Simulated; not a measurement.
**The substitutional impurity Bi_C in C (Fd-3m) at charge 0**

Aim: the structure, spin and electronic states of Bi_C in C (Fd-3m) with charge 0. The model is a cell of 128 host atoms with 1 C taken out and 1 Bi put in.

Main program and level: unnamed code; plane-wave PAW DFT, PBEsol; relaxation and single points of a defect supercell.

## (1) Starting point

The cell holds 128 atoms: 127 C and 1 Bi. Cell: a = 10.052 Å, b = 10.052 Å, c = 10.052 Å, α = 60.0°, β = 60.0°, γ = 60.0°. It derives from C (space group Fd-3m). Nearest the centre at fractional (0.500, 0.500, 0.500): Bi85 at 0.00 Å, C86 at 1.54 Å, C84 at 1.54 Å, C78 at 1.54 Å, C54 at 1.54 Å, C87 at 2.51 Å, C83 at 2.51 Å, C79 at 2.51 Å.

Known beforehand: the electronic dielectric constant, 5.87, and the static one, 5.87, from a response run on this crystal (DFPT, PBEsol) at that run's own cell.

The cell's shortest repeat is 10.1 Å.

The total moment is held at 1 μB.

## (2) Relaxing the atoms, PBEsol

Each atom starts 0.05 Å or so off its site in a random direction: a symmetric start keeps its symmetry, and would miss off-centre moves and Jahn–Teller distortions. Forces are taken at one point at (¼, ¼, ¼). The electron count is odd, so at least one spin is unpaired; this run locks the moment at 1 μB.

Input file q0_M1.relax/input.yaml:

```yaml
crystal:
  lattice:
    - [0.0, 7.10752372, 7.10752372]
    - [7.10752372, 0.0, 7.10752372]
    - [7.10752372, 7.10752372, 0.0]
  atoms:
    - { symbol: C, position: [0.0, 0.0, 0.0] }
    - { symbol: C, position: [0.0625, 0.0625, 0.0625] }
[... 19 atom lines left out ...]
    - { symbol: C, position: [0.0625, 0.5625, 0.5625] }
[... 1 atom line left out ...]
    - { symbol: C, position: [0.0625, 0.5625, 0.8125] }
[... 21 atom lines left out ...]
    - { symbol: C, position: [0.3125, 0.3125, 0.5625] }
    - { symbol: C, position: [0.25, 0.25, 0.75] }
    - { symbol: C, position: [0.3125, 0.3125, 0.8125] }
[... 3 atom lines left out ...]
    - { symbol: C, position: [0.3125, 0.5625, 0.3125] }
    - { symbol: C, position: [0.25, 0.5, 0.5] }
    - { symbol: C, position: [0.3125, 0.5625, 0.5625] }
    - { symbol: C, position: [0.25, 0.5, 0.75] }
    - { symbol: C, position: [0.3125, 0.5625, 0.8125] }
[... 2 atom lines left out ...]
    - { symbol: C, position: [0.25, 0.75, 0.25] }
    - { symbol: C, position: [0.3125, 0.8125, 0.3125] }
    - { symbol: C, position: [0.25, 0.75, 0.5] }
    - { symbol: C, position: [0.3125, 0.8125, 0.5625] }
    - { symbol: C, position: [0.25, 0.75, 0.75] }
[... 6 atom lines left out ...]
    - { symbol: C, position: [0.5625, 0.0625, 0.5625] }
[... 1 atom line left out ...]
    - { symbol: C, position: [0.5625, 0.0625, 0.8125] }
[... 3 atom lines left out ...]
    - { symbol: C, position: [0.5625, 0.3125, 0.3125] }
    - { symbol: C, position: [0.5, 0.25, 0.5] }
    - { symbol: C, position: [0.5625, 0.3125, 0.5625] }
    - { symbol: C, position: [0.5, 0.25, 0.75] }
    - { symbol: C, position: [0.5625, 0.3125, 0.8125] }
[... 1 atom line left out ...]
    - { symbol: C, position: [0.5625, 0.5625, 0.0625] }
    - { symbol: C, position: [0.5, 0.5, 0.25] }
    - { symbol: C, position: [0.5625, 0.5625, 0.3125] }
    - { symbol: Bi, position: [0.5, 0.5, 0.5] }
    - { symbol: C, position: [0.5625, 0.5625, 0.5625] }
    - { symbol: C, position: [0.5, 0.5, 0.75] }
    - { symbol: C, position: [0.5625, 0.5625, 0.8125] }
[... 1 atom line left out ...]
    - { symbol: C, position: [0.5625, 0.8125, 0.0625] }
    - { symbol: C, position: [0.5, 0.75, 0.25] }
    - { symbol: C, position: [0.5625, 0.8125, 0.3125] }
    - { symbol: C, position: [0.5, 0.75, 0.5] }
    - { symbol: C, position: [0.5625, 0.8125, 0.5625] }
[... 7 atom lines left out ...]
    - { symbol: C, position: [0.8125, 0.0625, 0.5625] }
[... 4 atom lines left out ...]
    - { symbol: C, position: [0.75, 0.25, 0.25] }
    - { symbol: C, position: [0.8125, 0.3125, 0.3125] }
    - { symbol: C, position: [0.75, 0.25, 0.5] }
    - { symbol: C, position: [0.8125, 0.3125, 0.5625] }
    - { symbol: C, position: [0.75, 0.25, 0.75] }
[... 2 atom lines left out ...]
    - { symbol: C, position: [0.8125, 0.5625, 0.0625] }
    - { symbol: C, position: [0.75, 0.5, 0.25] }
    - { symbol: C, position: [0.8125, 0.5625, 0.3125] }
    - { symbol: C, position: [0.75, 0.5, 0.5] }
[... 5 atom lines left out ...]
    - { symbol: C, position: [0.75, 0.75, 0.25] }
[... 4 atom lines left out ...]
    - { symbol: C, position: [0.8125, 0.8125, 0.8125] }
  host:
    repeats: [4, 4, 4]
    atoms:
      - { symbol: C, position: [0.0, 0.0, 0.0] }
      - { symbol: C, position: [0.25, 0.25, 0.25] }
basis:
  ecutwfc: 420
  xc_grid: 2
hamiltonian:
  xc: pbesol
  pseudopotentials: { kind: paw, paw: { folder: soft_1 }, xc_functional: pbe }
kpoints:
  mp_grid: { grid: [1, 1, 1], shift: [0.25, 0.25, 0.25] }
magnetization:
  spin_polarized: true
  initial_magnetization: 1
  spin_locking: { lock_magnetization: hard }
scf:
  occupations: { method: fixed }
  max_iter: 100
output:
  forces: true
  charged_corrections:
    epsilon: 5.87
    static_epsilon: 5.87
    defect_position: [0.5, 0.5, 0.5]
relax:
  f_tol: 0.02
  max_steps: 80
  random_displacement: { amplitude: 0.05, seed: 2345 }
checkpoint:
  write: "../q0_M1.relax.run"
  compress: false
  write_wavefunctions: true
  write_every: 100000
```

Run with:

```
$ dft run input.yaml --threads 4 --pin off --max-ram 7536MiB --backend cpu --events-out ev --progress --plain --runs-dir out
```

Numbers of over 12 decimals in the logs are rounded to 6 here.

Log:

```text
[... repeated set-up lines and file paths are left out, and long positions are rounded to six places ...]
Engine: dft, aarch64-unknown-linux-gnu
Pseudopotentials: kind: paw
Pseudopotential: C, paw, valence charge 4, recommended cutoff 420 eV (normal), soft_1/C.paw
Pseudopotential: Bi, paw, valence charge 15, recommended cutoff 420 eV (normal), soft_1/Bi.paw
Functional definition: PBEsol
  exchange = pbesol_x
  correlation = pbesol_c
Crystal: 128 atoms, lattice volume = 718.100 Å³
Basis set: ecut = 420 eV, 14163 PW (Γ), exchange–correlation on 144×144×144 points (8 copies of the dense FFT grid, shifted against one another)
Bands: 390, of which v1, the nominal top of the filled ones, is band 262 counted from 1 (261 counted from 0)
Symmetry: 1 space group operations
k-points: 1
Non-local potential: C, projectors of the file, l = 0: 2, l = 1: 2, l = 2: 1
Non-local potential: Bi, projectors of the file, l = 0: 2, l = 1: 2, l = 2: 2, l = 3: 1
PAW form: soft (Blöchl's): semilocal exchange-correlation on the pseudo side does not see the compensation charge
PAW frozen core: C, regenerated for the run's functional, and the local potential with it (the file was generated under x = pbe(κ = 0.804, μ = 0.219515), c = pbe(β = 0.066725))
PAW frozen core: Bi, regenerated for the run's functional, and the local potential with it (the file was generated under x = pbe(κ = 0.804, μ = 0.219515), c = pbe(β = 0.066725))
PAW one-centre angular grid: C, 110 points (default); XC on 64 Gauss nodes
PAW one-centre angular grid: Bi, 590 points (default); XC on 64 Gauss nodes
Initial density: superposition of atomic densities (chi_scale 0.1, normalization cell, long waves kept (reshape's long-wave potential 0.25 eV rms))
Starting moments: Σ|m| = 1 μB on 128 of 128 sites
Initial wavefunctions: pseudopotential atomic-orbital guess
Functional: x = pbesol(κ = 0.804, μ = 0.123457), c = pbesol(β = 0.046)
SCF iter   1: F=—  HF=-43560.628716 eV  |F-HF|=—  |Δ(HF+E_count)|=         —  Δρ=7.30e-2 (↑7.30e-2 ↓7.30e-2)  dr2=1.15e2  dr2_m=9.73e-3  M=1.000 μB ∫|m|=1.000 μB  β_m=0.30  ethr=3.10e-3  ⟨swp⟩=8.0  Hψ=3086  notcnv=0  defer=246
preconditioner: auto → Resta (q_TF=auto, 2.588 Å⁻¹)  ε∞=4.3  [insulator: Δε(μ)=0.113 eV  Ē_g=17.377 eV  n_scr=180 (ndim 8)  ℏωp=31.5 eV  f_vac=0.000  ε∞_Penn≈4.3]
spin=Collinear: Resta preconditioning applied to the charge; magnetization (m = ρ↑ − ρ↓) channel mixes plain (no charge-response kernel on spin).
SCF iter   2: F=—  HF=-43539.483391 eV  |F-HF|=—  |Δ(HF+E_count)|=    2.11e1  Δρ=5.22e-2 (↑5.20e-2 ↓5.22e-2)  dr2=5.77e1  dr2_m=2.83e-3  M=1.000 μB ∫|m|=1.002 μB  β_m=0.65  ethr=3.10e-3  ⟨swp⟩=3.5  Hψ=1338  notcnv=0  defer=246
SCF iter   3: F=—  HF=-43517.331795 eV  |F-HF|=—  |Δ(HF+E_count)|=    2.22e1  Δρ=4.76e-3 (↑4.76e-3 ↓4.74e-3)  dr2=4.55e-1  dr2_m=7.35e-4  M=1.000 μB ∫|m|=1.022 μB  β_m=0.70  ethr=3.10e-3  ⟨swp⟩=5.0  Hψ=1389  notcnv=0  defer=248
SCF iter   4: F=—  HF=-43517.429481 eV  |F-HF|=—  |Δ(HF+E_count)|=   9.77e-2  Δρ=1.97e-3 (↑1.97e-3 ↓1.95e-3)  dr2=4.50e-2  dr2_m=7.38e-5  M=1.000 μB ∫|m|=1.025 μB  β_m=0.85  ethr=8.69e-5  ⟨swp⟩=5.0  Hψ=1665  notcnv=0  defer=253
SCF iter   5: F=—  HF=-43517.462310 eV  |F-HF|=—  |Δ(HF+E_count)|=   3.28e-2  Δρ=4.27e-4 (↑4.27e-4 ↓4.16e-4)  dr2=5.52e-3  dr2_m=6.71e-6  M=1.000 μB ∫|m|=1.025 μB  β_m=0.78  ethr=8.61e-6  ⟨swp⟩=4.0  Hψ=1076  notcnv=0  defer=253
SCF iter   6: F=—  HF=-43517.460903 eV  |F-HF|=—  |Δ(HF+E_count)|=   1.41e-3  Δρ=1.02e-4 (↑1.02e-4 ↓9.90e-5)  dr2=1.38e-4  dr2_m=4.72e-7  M=1.000 μB ∫|m|=1.025 μB  β_m=0.81  ethr=1.06e-6  ⟨swp⟩=4.0  Hψ=1557  notcnv=0  defer=253
SCF iter   7: F=—  HF=-43517.460915 eV  |F-HF|=—  |Δ(HF+E_count)|=   1.15e-5  Δρ=2.69e-5 (↑2.62e-5 ↓2.69e-5)  dr2=8.90e-6  dr2_m=1.10e-7  M=1.000 μB ∫|m|=1.025 μB  β_m=0.85  ethr=1.91e-9  ⟨swp⟩=5.5  Hψ=3605  notcnv=0
SCF iter   8: F=-43517.460921 eV  HF=-43517.460921 eV  |F-HF|=1.31e-7  |Δ(HF+E_count)|=   6.66e-6  Δρ=7.48e-6 (↑7.32e-6 ↓7.48e-6)  dr2=7.93e-7  dr2_m=1.60e-8  M=1.000 μB ∫|m|=1.025 μB  ethr=1.70e-9  ⟨swp⟩=5.0  Hψ=2123  notcnv=0
SCF 1 converged in 8 iterations: F = -43517.460921 eV  dr2 = 7.93e-7
  greatest PAW one-centre occupation: 0.994 electrons in one spin orbital (limit 2), on the Bi atom at site 84 (counted from 0), in its partial waves of l = 2
relax step   1: F+E_penalty+E_count = -43517.46092136 eV  Δ(F+E_penalty+E_count) = +0.000e0 eV  max|allowed force component| = 2.648e1 eV/Å  Δτ_max = 0.0000 Å  (8 SCF iters, dr2 threshold 1.00e-5 eV, accepted)
[... the SCF cycles and remarks between the steps are left out from here to the last step ...]
relax step   2: F+E_penalty+E_count = -43538.18194578 eV  Δ(F+E_penalty+E_count) = -2.072e1 eV  max|allowed force component| = 8.753e0 eV/Å  Δτ_max = 0.1949 Å  (7 SCF iters, dr2 threshold 1.00e-4 eV, accepted)
relax step   3: F+E_penalty+E_count = -43546.59420589 eV  Δ(F+E_penalty+E_count) = -8.412e0 eV  max|allowed force component| = 1.139e0 eV/Å  Δτ_max = 0.1994 Å  (6 SCF iters, dr2 threshold 1.00e-4 eV, accepted)
relax step   4: F+E_penalty+E_count = -43546.80642550 eV  Δ(F+E_penalty+E_count) = -2.122e-1 eV  max|allowed force component| = 4.271e-1 eV/Å  Δτ_max = 0.0338 Å  (6 SCF iters, dr2 threshold 8.11e-5 eV, accepted)
relax step   5: F+E_penalty+E_count = -43546.84573780 eV  Δ(F+E_penalty+E_count) = -3.931e-2 eV  max|allowed force component| = 8.007e-2 eV/Å  Δτ_max = 0.0279 Å  (6 SCF iters, dr2 threshold 1.14e-5 eV, accepted)
relax step   6: F+E_penalty+E_count = -43546.77714143 eV  Δ(F+E_penalty+E_count) = +6.860e-2 eV  max|allowed force component| = 5.308e-1 eV/Å  Δτ_max = 0.0695 Å  (7 SCF iters, dr2 threshold 4.01e-7 eV, rejected (line search))
SCF iter   1: F=—  HF=-43546.867544 eV  |F-HF|=—  |Δ(HF+E_count)|=         —  Δρ=1.91e-3 (↑1.91e-3 ↓1.53e-3)  dr2=6.03e-2  dr2_m=1.97e-3  M=1.000 μB ∫|m|=1.080 μB  β_m=0.30  ethr=1.22e-4  ⟨swp⟩=7.5  Hψ=1605  notcnv=0  defer=250
SCF iter   2: F=—  HF=-43546.858181 eV  |F-HF|=—  |Δ(HF+E_count)|=   9.36e-3  Δρ=1.32e-3 (↑1.32e-3 ↓1.07e-3)  dr2=2.58e-2  dr2_m=9.74e-4  M=1.000 μB ∫|m|=1.081 μB  β_m=0.60  ethr=1.15e-5  ⟨swp⟩=2.5  Hψ=1109  notcnv=0  defer=253
SCF iter   3: F=—  HF=-43546.851000 eV  |F-HF|=—  |Δ(HF+E_count)|=   7.18e-3  Δρ=1.83e-4 (↑1.83e-4 ↓1.29e-4)  dr2=2.93e-4  dr2_m=2.88e-5  M=1.000 μB ∫|m|=1.082 μB  β_m=0.66  ethr=4.94e-6  ⟨swp⟩=3.0  Hψ=1073  notcnv=0  defer=252
SCF iter   4: F=—  HF=-43546.850989 eV  |F-HF|=—  |Δ(HF+E_count)|=   1.15e-5  Δρ=4.61e-5 (↑4.61e-5 ↓4.11e-5)  dr2=2.02e-5  dr2_m=2.85e-6  M=1.000 μB ∫|m|=1.083 μB  β_m=0.78  ethr=5.61e-8  ⟨swp⟩=2.5  Hψ=1069  notcnv=0  defer=250
SCF iter   5: F=—  HF=-43546.850305 eV  |F-HF|=—  |Δ(HF+E_count)|=   6.84e-4  Δρ=9.68e-6 (↑9.68e-6 ↓6.93e-6)  dr2=1.12e-6  dr2_m=1.51e-7  M=1.000 μB ∫|m|=1.083 μB  β_m=0.83  ethr=3.86e-9  ⟨swp⟩=3.0  Hψ=1068  notcnv=0  defer=247
iter 6 did not close the SCF: its close was put off for a magnetic moment that had not settled (scf_convergence_deferred on its scf_iter line)
SCF iter   6: F=-43546.850305 eV  HF=-43546.850305 eV  |F-HF|=8.41e-9  |Δ(HF+E_count)|=   1.16e-7  Δρ=2.38e-6 (↑1.81e-6 ↓2.38e-6)  dr2=6.16e-8  dr2_m=9.61e-9  M=1.000 μB ∫|m|=1.083 μB  β_m=0.87  ethr=1.91e-11  ⟨swp⟩=5.0  Hψ=2091  notcnv=0
SCF iter   7: F=-43546.850305 eV  HF=-43546.850305 eV  |F-HF|=1.79e-9  |Δ(HF+E_count)|=   1.33e-8  Δρ=5.10e-7 (↑4.72e-7 ↓5.10e-7)  dr2=4.18e-9  dr2_m=5.14e-10  M=1.000 μB ∫|m|=1.083 μB  ethr=1.18e-11  ⟨swp⟩=2.0  Hψ=1900  notcnv=0
SCF 7 converged in 7 iterations: F = -43546.850305 eV  dr2 = 4.18e-9
relax step   7: F+E_penalty+E_count = -43546.85030517 eV  Δ(F+E_penalty+E_count) = -4.567e-3 eV  max|allowed force component| = 1.229e-2 eV/Å  Δτ_max = 0.0116 Å  (7 SCF iters, accepted)
NSCF: frozen V_eff on 1 k-points
the band table was solved once a step of the walk had ended and its energy, with any forces and stress, was formed, with the checks that follow a solve (3707 applications of the Hamiltonian). They found nothing against the state; [...]
SCF converged after 7 iterations
Stability checked in part: among states of this total moment the steps that led to this state did not find it unstable. No probe was made; neither looks for a lower state of another moment (fixed_total_moment; see scf.lower_state_search)
Magnetization: 1.0000 μB (262.0000 up, 261.0000 down)
Absolute magnetization: 1.0833 μB (∫|ρ↑−ρ↓|, with the PAW one-centre terms)
Spin contamination: 0.0007 ħ² per cell (⟨S²⟩ above its minimum at these occupations)
Per-site moments (μB) at R_I (Å): [(0.000241067, 0.634172), (0.000152911, 0.633789), (0.00045175, 0.633270), [... 125 left out ...]
Free energy (F): -43546.850305 eV
Harris-Foulkes:  -43546.850305 eV  (|F-HF|=1.79e-9)
Internal energy: -43546.850305 eV  (E = F + TS)
E sigma→0 (E₀):  -43546.850305 eV
Fermi energy:    17.755909 (↑ 17.755909, ↓ 14.209137) eV
--- Per-component energies (eV) ---
  E_band       = 2451.833331
  E_kinetic    = 11791.183342
  E_local      = -7870.455958  (includes V_loc(G=0)·N_el)
  E_nonlocal   = 3341.327726
  E_hartree    = 2060.898552
  E_xc         = -6201.876853
  E_vxc        = -7629.835768  (∫ρ·V_xc dr)
  E_paw        = -22723.144295  (= ΣΔE_a)
  E_vpaw       = -1302.185824  (= ΣTr[D̂ρ^β])
  E_aug_tail   = 0.002799  (compensation charges beyond the density's cutoff)
  E_ewald      = -23947.555174
  E_core_change = 2.769556  (= ΣΔE_core)
  E_smearing   = -0.000000  (= −TS)
  E_closure    = 0.000000  (closes the sum)
  Σ components = -43546.850305   (vs F -43546.850305, Δ=0.00e0)
--- Forces (eV/Å), atoms counted from 1 ---
  atom   1  C     -0.00351826    -0.00415930    -0.00203915
  atom   2  C      0.00407084     0.00447925     0.00346177
  [... 50 atoms left out ...]
  atom  53  C      0.00314800     0.00097489     0.00173293
  atom  54  C      0.00992917     0.00200630     0.00548565
  atom  55  C     -0.00329481     0.00009679     0.00408298
  [... 22 atoms left out ...]
  atom  78  C     -0.00281018     0.01076223     0.00275908
  [... 4 atoms left out ...]
  atom  83  C      0.00043088     0.00177715     0.00261873
  atom  84  C      0.00626650     0.00099780     0.00475001
  atom  85  Bi    -0.00408303    -0.00009277     0.00878957
  atom  86  C     -0.01178614    -0.01229470    -0.01109603
  [... 22 atoms left out ...]
  atom 109  C     -0.00041929     0.00056058     0.00634128
  [... 7 atoms left out ...]
  atom 117  C      0.00159686     0.00186816     0.00316172
  [... 11 atoms left out ...]
  max |Σ_I F_I| component: 2.69e-5 eV/Å
--- Band table (eV) ---
  k-point 0 ↑: bands = ["-9.0749", "-9.0633", "-9.0627", "-8.6502", [... 382 left out ...] "24.8254", "24.8768", "24.8880", "24.8881"]
  k-point 0 ↓: bands = ["-9.0173", "-9.0105", "-9.0099", "-8.6078", [... 382 left out ...] "24.8390", "24.8984", "24.8985", "24.9028"]
--- Relaxed structure (7 steps of the walk, 6 accepted, 0 SCFs on fresh bases) ---
  F+E_penalty+E_count = -43546.85030517 eV   max|allowed force component| = 1.229e-2 eV/Å
  atoms:
    - { symbol: C, position: [-7.819157204186139e-5, -0.000223, 0.000123] }
    - { symbol: C, position: [0.062461, 0.062322, 0.062651] }
    [... 50 atoms left out ...]
    - { symbol: C, position: [0.239292, 0.501702, 0.502068] }
    - { symbol: C, position: [0.261462, 0.579546, 0.579943] }
    - { symbol: C, position: [0.238714, 0.501899, 0.757213] }
    [... 22 atoms left out ...]
    - { symbol: C, position: [0.579665, 0.261420, 0.579909] }
    [... 4 atoms left out ...]
    - { symbol: C, position: [0.501865, 0.501717, 0.239490] }
    - { symbol: C, position: [0.579737, 0.579561, 0.261679] }
    - { symbol: Bi, position: [0.499004, 0.498955, 0.499250] }
    - { symbol: C, position: [0.578247, 0.578090, 0.578452] }
    [... 22 atoms left out ...]
    - { symbol: C, position: [0.756955, 0.238589, 0.502277] }
    [... 7 atoms left out ...]
    - { symbol: C, position: [0.756245, 0.501516, 0.501870] }
    [... 11 atoms left out ...]
```

Run time: 4.3 min. Hardware: 4 threads of Arm Neoverse V1, shared host; peak memory 3.4 GiB.

The steps of the relaxation:

| step | energy less that of the first step (eV) | largest force component (eV/Å) |
| --- | --- | --- |
| 1 | 0.0000 | 26.4836 |
| 2 | -20.7210 | 8.7533 |
| 3 | -29.1333 | 1.1391 |
| 4 | -29.3455 | 0.4271 |
| 5 | -29.3848 | 0.0801 |
| 6 | -29.3162 | 0.5308 |
| 7 | -29.3894 | 0.0123 |

Relaxation step 6 was tried and not accepted.

The atoms that moved most (Å, from the sites as typed, ahead of the random displacement, the mean shift of all atoms taken out):

| atom | dx | dy | dz | length |
| --- | --- | --- | --- | --- |
| C54 | 0.246 | -0.239 | -0.239 | 0.418 |
| C84 | -0.239 | -0.239 | 0.246 | 0.418 |
| C78 | -0.239 | 0.245 | -0.239 | 0.417 |
| C86 | 0.225 | 0.225 | 0.225 | 0.390 |
| C55 | 0.065 | -0.029 | -0.065 | 0.097 |
| C61 | 0.065 | -0.064 | -0.030 | 0.096 |
| C115 | -0.064 | -0.029 | 0.065 | 0.096 |
| C91 | -0.029 | -0.064 | 0.065 | 0.096 |

The largest force component ends at 0.0123 eV/Å, within the tolerance of 0.02 eV/Å. The energy fell by 29.39 eV, counted from the randomly displaced start.

Neighbours of Bi85 at the end:

| atom | distance (Å) |
| --- | --- |
| C78 | 1.950 |
| C54 | 1.950 |
| C86 | 1.950 |
| C84 | 1.950 |
| C53 | 2.583 |
| C83 | 2.583 |
| C77 | 2.583 |
| C61 | 2.604 |
| C91 | 2.605 |
| C55 | 2.605 |
| C79 | 2.605 |
| C115 | 2.605 |
| C109 | 2.605 |
| C93 | 2.612 |
| C87 | 2.612 |
| C117 | 2.612 |

(Continued in part 2 of 2.)

[Logs are printed without paths, hosts, clocks, repeated set-up lines and the standing remarks that a program may print on its own settings, such as how far it seeks lower states.]

[Hosts, paths, dates, database ids (printed as entryN), source tags and the programs' standing remarks are cut or masked in the printed files.]

[A defect's name tells the site on which it was built; relaxed atoms can leave that site.]

[For some hosts the program warned that the k-mesh of the response run may be too coarse for force constants and the static dielectric constant; such warnings are not shown here.]
